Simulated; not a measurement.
# CdS (P6_3mc): H_S, q = −1

How does the lattice of CdS (P6_3mc) respond to H_S at charge −1, and which states lie at the filling edge? The model is a cell of 72 host atoms with 1 S taken out and 1 H put in.

Program: an electronic-structure code. Level of theory: plane-wave PAW DFT, r2SCAN; relaxation and single points of a defect supercell at fixed charge in a uniform background. Results are calculated unless marked as measured.

### Step 1. The starting structure

The cell holds 72 atoms: 36 Cd, 35 S and 1 H. Its edges and angles: a = 12.492 Å, b = 12.492 Å, c = 13.535 Å, α = 90.0°, β = 90.0°, γ = 120.0°. It derives from CdS (space group P6_3mc). Nearest the centre at fractional (0.556, 0.444, 0.438): H35 at 0.00 Å, Cd30 at 2.54 Å, Cd62 at 2.54 Å, Cd38 at 2.54 Å, Cd33 at 2.55 Å, S32 at 4.15 Å, S28 at 4.15 Å, S64 at 4.15 Å. The cell carries charge −1.

Known beforehand: the electronic dielectric constant, (6.29, 6.29, 6.38), and the static one, (9.82, 9.82, 10.49), computed on the host (DFPT, PBEsol, on the r2SCAN cell), and a cell off the functional's own equilibrium shifts the ionic part.

The cell's shortest repeat is 12.5 Å.

### Step 2. Relaxing the atoms, r2SCAN

Each atom starts 0.05 Å or so off its site in a random direction: a symmetric start keeps its symmetry, and would miss off-centre moves and Jahn–Teller distortions. Forces are taken at one point at (¼, ¼, ¼). The cell holds 1 electron more than the neutral one, with a uniform background that keeps it neutral on the whole.

File qm1.relax/input.yaml:

```yaml
crystal:
  lattice:
    - [12.49167814, -9.0e-08, 0.0]
    - [-6.245839, 10.81811065, 0.0]
    - [0.0, 0.0, 13.53501593]
  atoms:
    - { symbol: Cd, position: [0.22222222, 0.11111111, 0.25005261] }
    - { symbol: Cd, position: [0.11111111, 0.22222222, 5.261e-05] }
    - { symbol: S, position: [0.22222222, 0.11111111, 0.43844739] }
    - { symbol: S, position: [0.11111111, 0.22222222, 0.18844739] }
    - { symbol: Cd, position: [0.22222222, 0.11111111, 0.75005261] }
    - { symbol: Cd, position: [0.11111111, 0.22222222, 0.50005261] }
    - { symbol: S, position: [0.22222222, 0.11111111, 0.93844739] }
    - { symbol: S, position: [0.11111111, 0.22222222, 0.68844739] }
    - { symbol: Cd, position: [0.22222222, 0.44444444, 0.25005261] }
    - { symbol: Cd, position: [0.11111111, 0.55555556, 5.261e-05] }
    - { symbol: S, position: [0.22222222, 0.44444444, 0.43844739] }
    - { symbol: S, position: [0.11111111, 0.55555556, 0.18844739] }
    - { symbol: Cd, position: [0.22222222, 0.44444444, 0.75005261] }
    - { symbol: Cd, position: [0.11111111, 0.55555556, 0.50005261] }
    - { symbol: S, position: [0.22222222, 0.44444444, 0.93844739] }
    - { symbol: S, position: [0.11111111, 0.55555556, 0.68844739] }
    - { symbol: Cd, position: [0.22222222, 0.77777778, 0.25005261] }
    - { symbol: Cd, position: [0.11111111, 0.88888889, 5.261e-05] }
    - { symbol: S, position: [0.22222222, 0.77777778, 0.43844739] }
    - { symbol: S, position: [0.11111111, 0.88888889, 0.18844739] }
    - { symbol: Cd, position: [0.22222222, 0.77777778, 0.75005261] }
    - { symbol: Cd, position: [0.11111111, 0.88888889, 0.50005261] }
    - { symbol: S, position: [0.22222222, 0.77777778, 0.93844739] }
    - { symbol: S, position: [0.11111111, 0.88888889, 0.68844739] }
    - { symbol: Cd, position: [0.55555556, 0.11111111, 0.25005261] }
    - { symbol: Cd, position: [0.44444444, 0.22222222, 5.261e-05] }
    - { symbol: S, position: [0.55555556, 0.11111111, 0.43844739] }
    - { symbol: S, position: [0.44444444, 0.22222222, 0.18844739] }
    - { symbol: Cd, position: [0.55555556, 0.11111111, 0.75005261] }
    - { symbol: Cd, position: [0.44444444, 0.22222222, 0.50005261] }
    - { symbol: S, position: [0.55555556, 0.11111111, 0.93844739] }
    - { symbol: S, position: [0.44444444, 0.22222222, 0.68844739] }
    - { symbol: Cd, position: [0.55555556, 0.44444444, 0.25005261] }
    - { symbol: Cd, position: [0.44444444, 0.55555556, 5.261e-05] }
    - { symbol: H, position: [0.55555556, 0.44444444, 0.43844739] }
    - { symbol: S, position: [0.44444444, 0.55555556, 0.18844739] }
    - { symbol: Cd, position: [0.55555556, 0.44444444, 0.75005261] }
    - { symbol: Cd, position: [0.44444444, 0.55555556, 0.50005261] }
    - { symbol: S, position: [0.55555556, 0.44444444, 0.93844739] }
    - { symbol: S, position: [0.44444444, 0.55555556, 0.68844739] }
    - { symbol: Cd, position: [0.55555556, 0.77777778, 0.25005261] }
    - { symbol: Cd, position: [0.44444444, 0.88888889, 5.261e-05] }
    - { symbol: S, position: [0.55555556, 0.77777778, 0.43844739] }
    - { symbol: S, position: [0.44444444, 0.88888889, 0.18844739] }
    - { symbol: Cd, position: [0.55555556, 0.77777778, 0.75005261] }
    - { symbol: Cd, position: [0.44444444, 0.88888889, 0.50005261] }
    - { symbol: S, position: [0.55555556, 0.77777778, 0.93844739] }
    - { symbol: S, position: [0.44444444, 0.88888889, 0.68844739] }
    - { symbol: Cd, position: [0.88888889, 0.11111111, 0.25005261] }
    - { symbol: Cd, position: [0.77777778, 0.22222222, 5.261e-05] }
    - { symbol: S, position: [0.88888889, 0.11111111, 0.43844739] }
    - { symbol: S, position: [0.77777778, 0.22222222, 0.18844739] }
    - { symbol: Cd, position: [0.88888889, 0.11111111, 0.75005261] }
    - { symbol: Cd, position: [0.77777778, 0.22222222, 0.50005261] }
    - { symbol: S, position: [0.88888889, 0.11111111, 0.93844739] }
    - { symbol: S, position: [0.77777778, 0.22222222, 0.68844739] }
    - { symbol: Cd, position: [0.88888889, 0.44444444, 0.25005261] }
    - { symbol: Cd, position: [0.77777778, 0.55555556, 5.261e-05] }
    - { symbol: S, position: [0.88888889, 0.44444444, 0.43844739] }
    - { symbol: S, position: [0.77777778, 0.55555556, 0.18844739] }
    - { symbol: Cd, position: [0.88888889, 0.44444444, 0.75005261] }
    - { symbol: Cd, position: [0.77777778, 0.55555556, 0.50005261] }
    - { symbol: S, position: [0.88888889, 0.44444444, 0.93844739] }
    - { symbol: S, position: [0.77777778, 0.55555556, 0.68844739] }
    - { symbol: Cd, position: [0.88888889, 0.77777778, 0.25005261] }
    - { symbol: Cd, position: [0.77777778, 0.88888889, 5.261e-05] }
    - { symbol: S, position: [0.88888889, 0.77777778, 0.43844739] }
    - { symbol: S, position: [0.77777778, 0.88888889, 0.18844739] }
    - { symbol: Cd, position: [0.88888889, 0.77777778, 0.75005261] }
    - { symbol: Cd, position: [0.77777778, 0.88888889, 0.50005261] }
    - { symbol: S, position: [0.88888889, 0.77777778, 0.93844739] }
    - { symbol: S, position: [0.77777778, 0.88888889, 0.68844739] }
  host:
    repeats: [3, 3, 2]
    atoms:
      - { symbol: Cd, position: [0.66666667, 0.33333333, 0.50010522] }
      - { symbol: Cd, position: [0.33333333, 0.66666667, 0.00010522] }
      - { symbol: S, position: [0.66666667, 0.33333333, 0.87689478] }
      - { symbol: S, position: [0.33333333, 0.66666667, 0.37689478] }
total_charge: -1
basis:
  ecutwfc: 500
  xc_grid: 2
hamiltonian:
  xc: r2scan
  pseudopotentials: { kind: paw, paw: { folder: soft_1 } }
kpoints:
  mp_grid: { grid: [1, 1, 1], shift: [0.25, 0.25, 0.25] }
scf:
  occupations: { method: fixed }
  max_iter: 60
output:
  forces: true
  charged_corrections:
    epsilon: [6.29, 6.29, 6.38]
    static_epsilon: [9.82, 9.82, 10.49]
    defect_position: [0.555556, 0.444444, 0.438447]
relax:
  f_tol: 0.02
  max_steps: 80
  random_displacement: { amplitude: 0.05, seed: 9837 }
checkpoint:
  write: "../qm1.relax.run"
  compress: false
  write_wavefunctions: true
  write_every: 100000
```

Command:

```bash
$ dft run input.yaml --threads 32 --pin off --max-ram 56524MiB --backend cuda --events-out ev --progress --plain --runs-dir out --max-vram 78GiB
```

Numbers of over 12 decimals in the logs are rounded to 6 here.

The program printed:

```text
[... repeated set-up lines and file paths are left out, and long positions are rounded to six places ...]
Engine: dft, aarch64-unknown-linux-gnu
Pseudopotentials: kind: paw
Pseudopotential: Cd, paw, valence charge 20, recommended cutoff 500 eV (meta_gga), soft_1/Cd.paw
Pseudopotential: S, paw, valence charge 6, recommended cutoff 500 eV (meta_gga), soft_1/S.paw
Pseudopotential: H, paw, valence charge 1, recommended cutoff 500 eV (meta_gga), soft_1/H.paw
Functional definition: r2SCAN
  parameter k0 = 0.174
  parameter k1 = 0.065
  parameter a1 = 4.9479
  exchange = r2scan_x(k0 = k0, k1 = k1, a1 = a1)
  correlation = r2scan_c
[...]
Crystal: 72 atoms, lattice volume = 1829.073 Å³
Basis set: ecut = 500 eV, 46549 PW (Γ), exchange–correlation on 192×192×200 points (8 copies of the dense FFT grid, shifted against one another)
Bands: 560, of which v1, the nominal top of the filled ones, is band 466 counted from 1 (465 counted from 0)
Symmetry: 1 space group operations
k-points: 1
Non-local potential: Cd, projectors of the file, l = 0: 3, l = 1: 2, l = 2: 2, l = 3: 1
Non-local potential: S, projectors of the file, l = 0: 2, l = 1: 2, l = 2: 1
Non-local potential: H, projectors of the file, l = 0: 2, l = 1: 1
PAW form: soft (Blöchl's): semilocal exchange-correlation on the pseudo side does not see the compensation charge
PAW frozen core: Cd, regenerated for the run's functional (the file was generated under x = pbe(κ = 0.804, μ = 0.219515), c = pbe(β = 0.066725))
PAW frozen core: S, regenerated for the run's functional (the file was generated under x = pbe(κ = 0.804, μ = 0.219515), c = pbe(β = 0.066725))
PAW one-centre angular grid: Cd, 590 points (default); XC on 160 Gauss nodes
PAW one-centre angular grid: S, 302 points (default); XC on 160 Gauss nodes
PAW one-centre angular grid: H, 302 points (default); XC on 160 Gauss nodes
Initial density: superposition of atomic densities (chi_scale 0.1, normalization cell, long waves kept (reshape's long-wave potential 0.18 eV rms))
Initial wavefunctions: pseudopotential atomic-orbital guess
[...]
Functional: x = r2scan, c = r2scan; τ floored in thin density (d = 2e-4 eV/Å³)
iter 1 solved again at ethr=1.49e-3 eV; its pass at ethr=3.10e-3 eV (dr2=1.39e1 eV) is discarded
SCF iter   1: F=—  HF=-329420.710831 eV  |F-HF|=—  |Δ(HF+E_count)|=         —  Δρ=2.87e-2  dr2=1.39e1  dr2_τ=6.22e-1  ethr=1.49e-3  ⟨swp⟩=1.0  Hψ=2227  notcnv=0  defer=89
preconditioner: auto → Resta (q_TF=auto, 2.438 Å⁻¹)  ε∞=4.3  [insulator: Δε(μ)=0.318 eV  Ē_g=12.092 eV  n_scr=442 (ndim 8)  ℏωp=22.0 eV  f_vac=0.081  ε∞_Penn≈4.3]
SCF iter   2: F=—  HF=-329420.618596 eV  |F-HF|=—  |Δ(HF+E_count)|=   9.22e-2  Δρ=1.54e-2  dr2=3.52e0  dr2_τ=2.65e-1  ethr=1.49e-3  ⟨swp⟩=3.0  Hψ=803  notcnv=0  defer=92
[...]
SCF iter   8: F=-329421.386658 eV  HF=-329421.386657 eV  |F-HF|=8.29e-7  |Δ(HF+E_count)|=   1.26e-5  Δρ=8.67e-6  dr2=1.68e-6  dr2_τ=1.00e-7  ethr=1.07e-9  ⟨swp⟩=5.0  Hψ=1818  notcnv=0
SCF 1 converged in 8 iterations: F = -329421.386658 eV  dr2 = 1.68e-6
  greatest PAW one-centre occupation: 1.002 electrons in one spin orbital (limit 2), on the Cd atom at site 61 (counted from 0), in its partial waves of l = 0
relax step   1: F+E_penalty+E_count = -329421.38665770 eV  Δ(F+E_penalty+E_count) = +0.000e0 eV  max|allowed force component| = 6.718e-1 eV/Å  Δτ_max = 0.0000 Å  (8 SCF iters, dr2 threshold 1.00e-5 eV, accepted)
[... the SCF cycles and remarks between the steps are left out from here to the last step ...]
relax step   2: F+E_penalty+E_count = -329422.28834697 eV  Δ(F+E_penalty+E_count) = -9.017e-1 eV  max|allowed force component| = 3.972e-1 eV/Å  Δτ_max = 0.1949 Å  (7 SCF iters, dr2 threshold 2.82e-5 eV, accepted)
relax step   3: F+E_penalty+E_count = -329422.55282081 eV  Δ(F+E_penalty+E_count) = -2.645e-1 eV  max|allowed force component| = 4.247e-1 eV/Å  Δτ_max = 0.1940 Å  (7 SCF iters, dr2 threshold 9.86e-6 eV, accepted)
relax step   4: F+E_penalty+E_count = -329422.87683541 eV  Δ(F+E_penalty+E_count) = -3.240e-1 eV  max|allowed force component| = 5.174e-1 eV/Å  Δτ_max = 0.1950 Å  (6 SCF iters, dr2 threshold 6.30e-5 eV, accepted)
relax step   7: F+E_penalty+E_count = -329423.65281118 eV  Δ(F+E_penalty+E_count) = -1.869e-1 eV  max|allowed force component| = 4.726e-1 eV/Å  Δτ_max = 0.1958 Å  (5 SCF iters, dr2 threshold 1.00e-4 eV, accepted)
relax step  10: F+E_penalty+E_count = -329423.90104518 eV  Δ(F+E_penalty+E_count) = -4.317e-2 eV  max|allowed force component| = 1.678e-1 eV/Å  Δτ_max = 0.2000 Å  (5 SCF iters, dr2 threshold 4.05e-5 eV, accepted)
relax step  13: F+E_penalty+E_count = -329423.93016091 eV  Δ(F+E_penalty+E_count) = -1.614e-3 eV  max|allowed force component| = 2.657e-2 eV/Å  Δτ_max = 0.0230 Å  (7 SCF iters, accepted)
relax step  16: F+E_penalty+E_count = -329423.94079970 eV  Δ(F+E_penalty+E_count) = -2.802e-3 eV  max|allowed force component| = 3.156e-2 eV/Å  Δτ_max = 0.0350 Å  (5 SCF iters, dr2 threshold 5.47e-6 eV, accepted)
[...]
SCF 18 converged in 7 iterations: F = -329423.940185 eV  dr2 = 2.02e-8
[...]
relax step  19: F+E_penalty+E_count = -329423.94262852 eV  Δ(F+E_penalty+E_count) = -4.190e-4 eV  max|allowed force component| = 5.746e-3 eV/Å  Δτ_max = 0.0185 Å  (7 SCF iters, accepted)
[...]
- { symbol: S, position: [0.112099, 0.552872, 0.688250] }
    - { symbol: Cd, position: [0.219955, 0.773709, 0.248116] }
    - { symbol: Cd, position: [0.109640, 0.887897, -0.003592] }
    - { symbol: S, position: [0.223299, 0.775625, 0.437218] }
    - { symbol: S, position: [0.103713, 0.879567, 0.185059] }
    - { symbol: Cd, position: [0.224704, 0.775694, 0.748122] }
    - { symbol: Cd, position: [0.120760, 0.893968, 0.501157] }
    - { symbol: S, position: [0.219608, 0.773536, 0.937504] }
    - { symbol: S, position: [0.114058, 0.889275, 0.689951] }
    - { symbol: Cd, position: [0.549780, 0.105404, 0.250429] }
    - { symbol: Cd, position: [0.439489, 0.217389, -0.001612] }
    - { symbol: S, position: [0.548122, 0.115460, 0.438419] }
    - { symbol: S, position: [0.435781, 0.211893, 0.184559] }
    - { symbol: Cd, position: [0.551855, 0.115333, 0.739965] }
    - { symbol: Cd, position: [0.452324, 0.264919, 0.465289] }
    - { symbol: S, position: [0.551848, 0.108557, 0.931151] }
    - { symbol: S, position: [0.448977, 0.230596, 0.667282] }
    - { symbol: Cd, position: [0.520723, 0.414581, 0.292629] }
    - { symbol: Cd, position: [0.442066, 0.549772, 0.004503] }
    - { symbol: H, position: [0.637766, 0.570033, 0.500215] }
    - { symbol: S, position: [0.442569, 0.545487, 0.193074] }
    - { symbol: Cd, position: [0.557523, 0.443388, 0.748120] }
    - { symbol: Cd, position: [0.471306, 0.536603, 0.487340] }
    - { symbol: S, position: [0.551830, 0.439682, 0.936844] }
    - { symbol: S, position: [0.445191, 0.550784, 0.680700] }
    - { symbol: Cd, position: [0.551363, 0.769999, 0.249883] }
    - { symbol: Cd, position: [0.443474, 0.887334, -0.003900] }
    - { symbol: S, position: [0.552885, 0.771147, 0.437949] }
    - { symbol: S, position: [0.442061, 0.883222, 0.185567] }
    - { symbol: Cd, position: [0.554325, 0.771312, 0.745571] }
    - { symbol: Cd, position: [0.447237, 0.890371, 0.496288] }
    - { symbol: S, position: [0.551157, 0.770995, 0.936218] }
    - { symbol: S, position: [0.446792, 0.888858, 0.686319] }
    - { symbol: Cd, position: [0.884892, 0.108058, 0.249429] }
    - { symbol: Cd, position: [0.771757, 0.218764, -0.000410] }
    - { symbol: S, position: [0.884363, 0.115051, 0.438308] }
    - { symbol: S, position: [0.772996, 0.219778, 0.188639] }
    - { symbol: Cd, position: [0.886720, 0.107923, 0.747746] }
    - { symbol: Cd, position: [0.770684, 0.226219, 0.497601] }
    - { symbol: S, position: [0.884796, 0.108457, 0.937229] }
    - { symbol: S, position: [0.778179, 0.222622, 0.687528] }
    - { symbol: Cd, position: [0.878502, 0.443178, 0.252003] }
    - { symbol: Cd, position: [0.767784, 0.549367, 0.011876] }
    - { symbol: S, position: [0.883764, 0.452348, 0.442388] }
    - { symbol: S, position: [0.750129, 0.540133, 0.201378] }
    - { symbol: Cd, position: [0.892364, 0.442046, 0.755376] }
    - { symbol: Cd, position: [0.787115, 0.577584, 0.509578] }
    - { symbol: S, position: [0.884942, 0.443592, 0.944439] }
    - { symbol: S, position: [0.784660, 0.556457, 0.697523] }
    - { symbol: Cd, position: [0.880940, 0.766893, 0.248379] }
    - { symbol: Cd, position: [0.773155, 0.886219, -0.000534] }
    - { symbol: S, position: [0.902278, 0.793558, 0.435770] }
    - { symbol: S, position: [0.774299, 0.885397, 0.188136] }
    - { symbol: Cd, position: [0.892105, 0.779314, 0.754572] }
    - { symbol: Cd, position: [0.776069, 0.889185, 0.496038] }
    - { symbol: S, position: [0.883601, 0.771498, 0.943439] }
    - { symbol: S, position: [0.778241, 0.885906, 0.686838] }
```

It took 23 s on 1 × NVIDIA GB200 with 32 threads of Arm Neoverse V2, shared host; peak memory 2.8 GiB; 69 s of CPU time.

[end of part 1 of 2]

[Logs are printed without paths, hosts, clocks, repeated set-up lines and the standing remarks that a program may print on its own settings, such as how far it seeks lower states.]

[Hosts, paths, dates, database ids (printed as entryN), source tags and the programs' standing remarks are cut or masked in the printed files.]

[A defect's name tells the site on which it was built; relaxed atoms can leave that site.]

[For some hosts the program warned that the k-mesh of the response run may be too coarse for force constants and the static dielectric constant; such warnings are not shown here.]
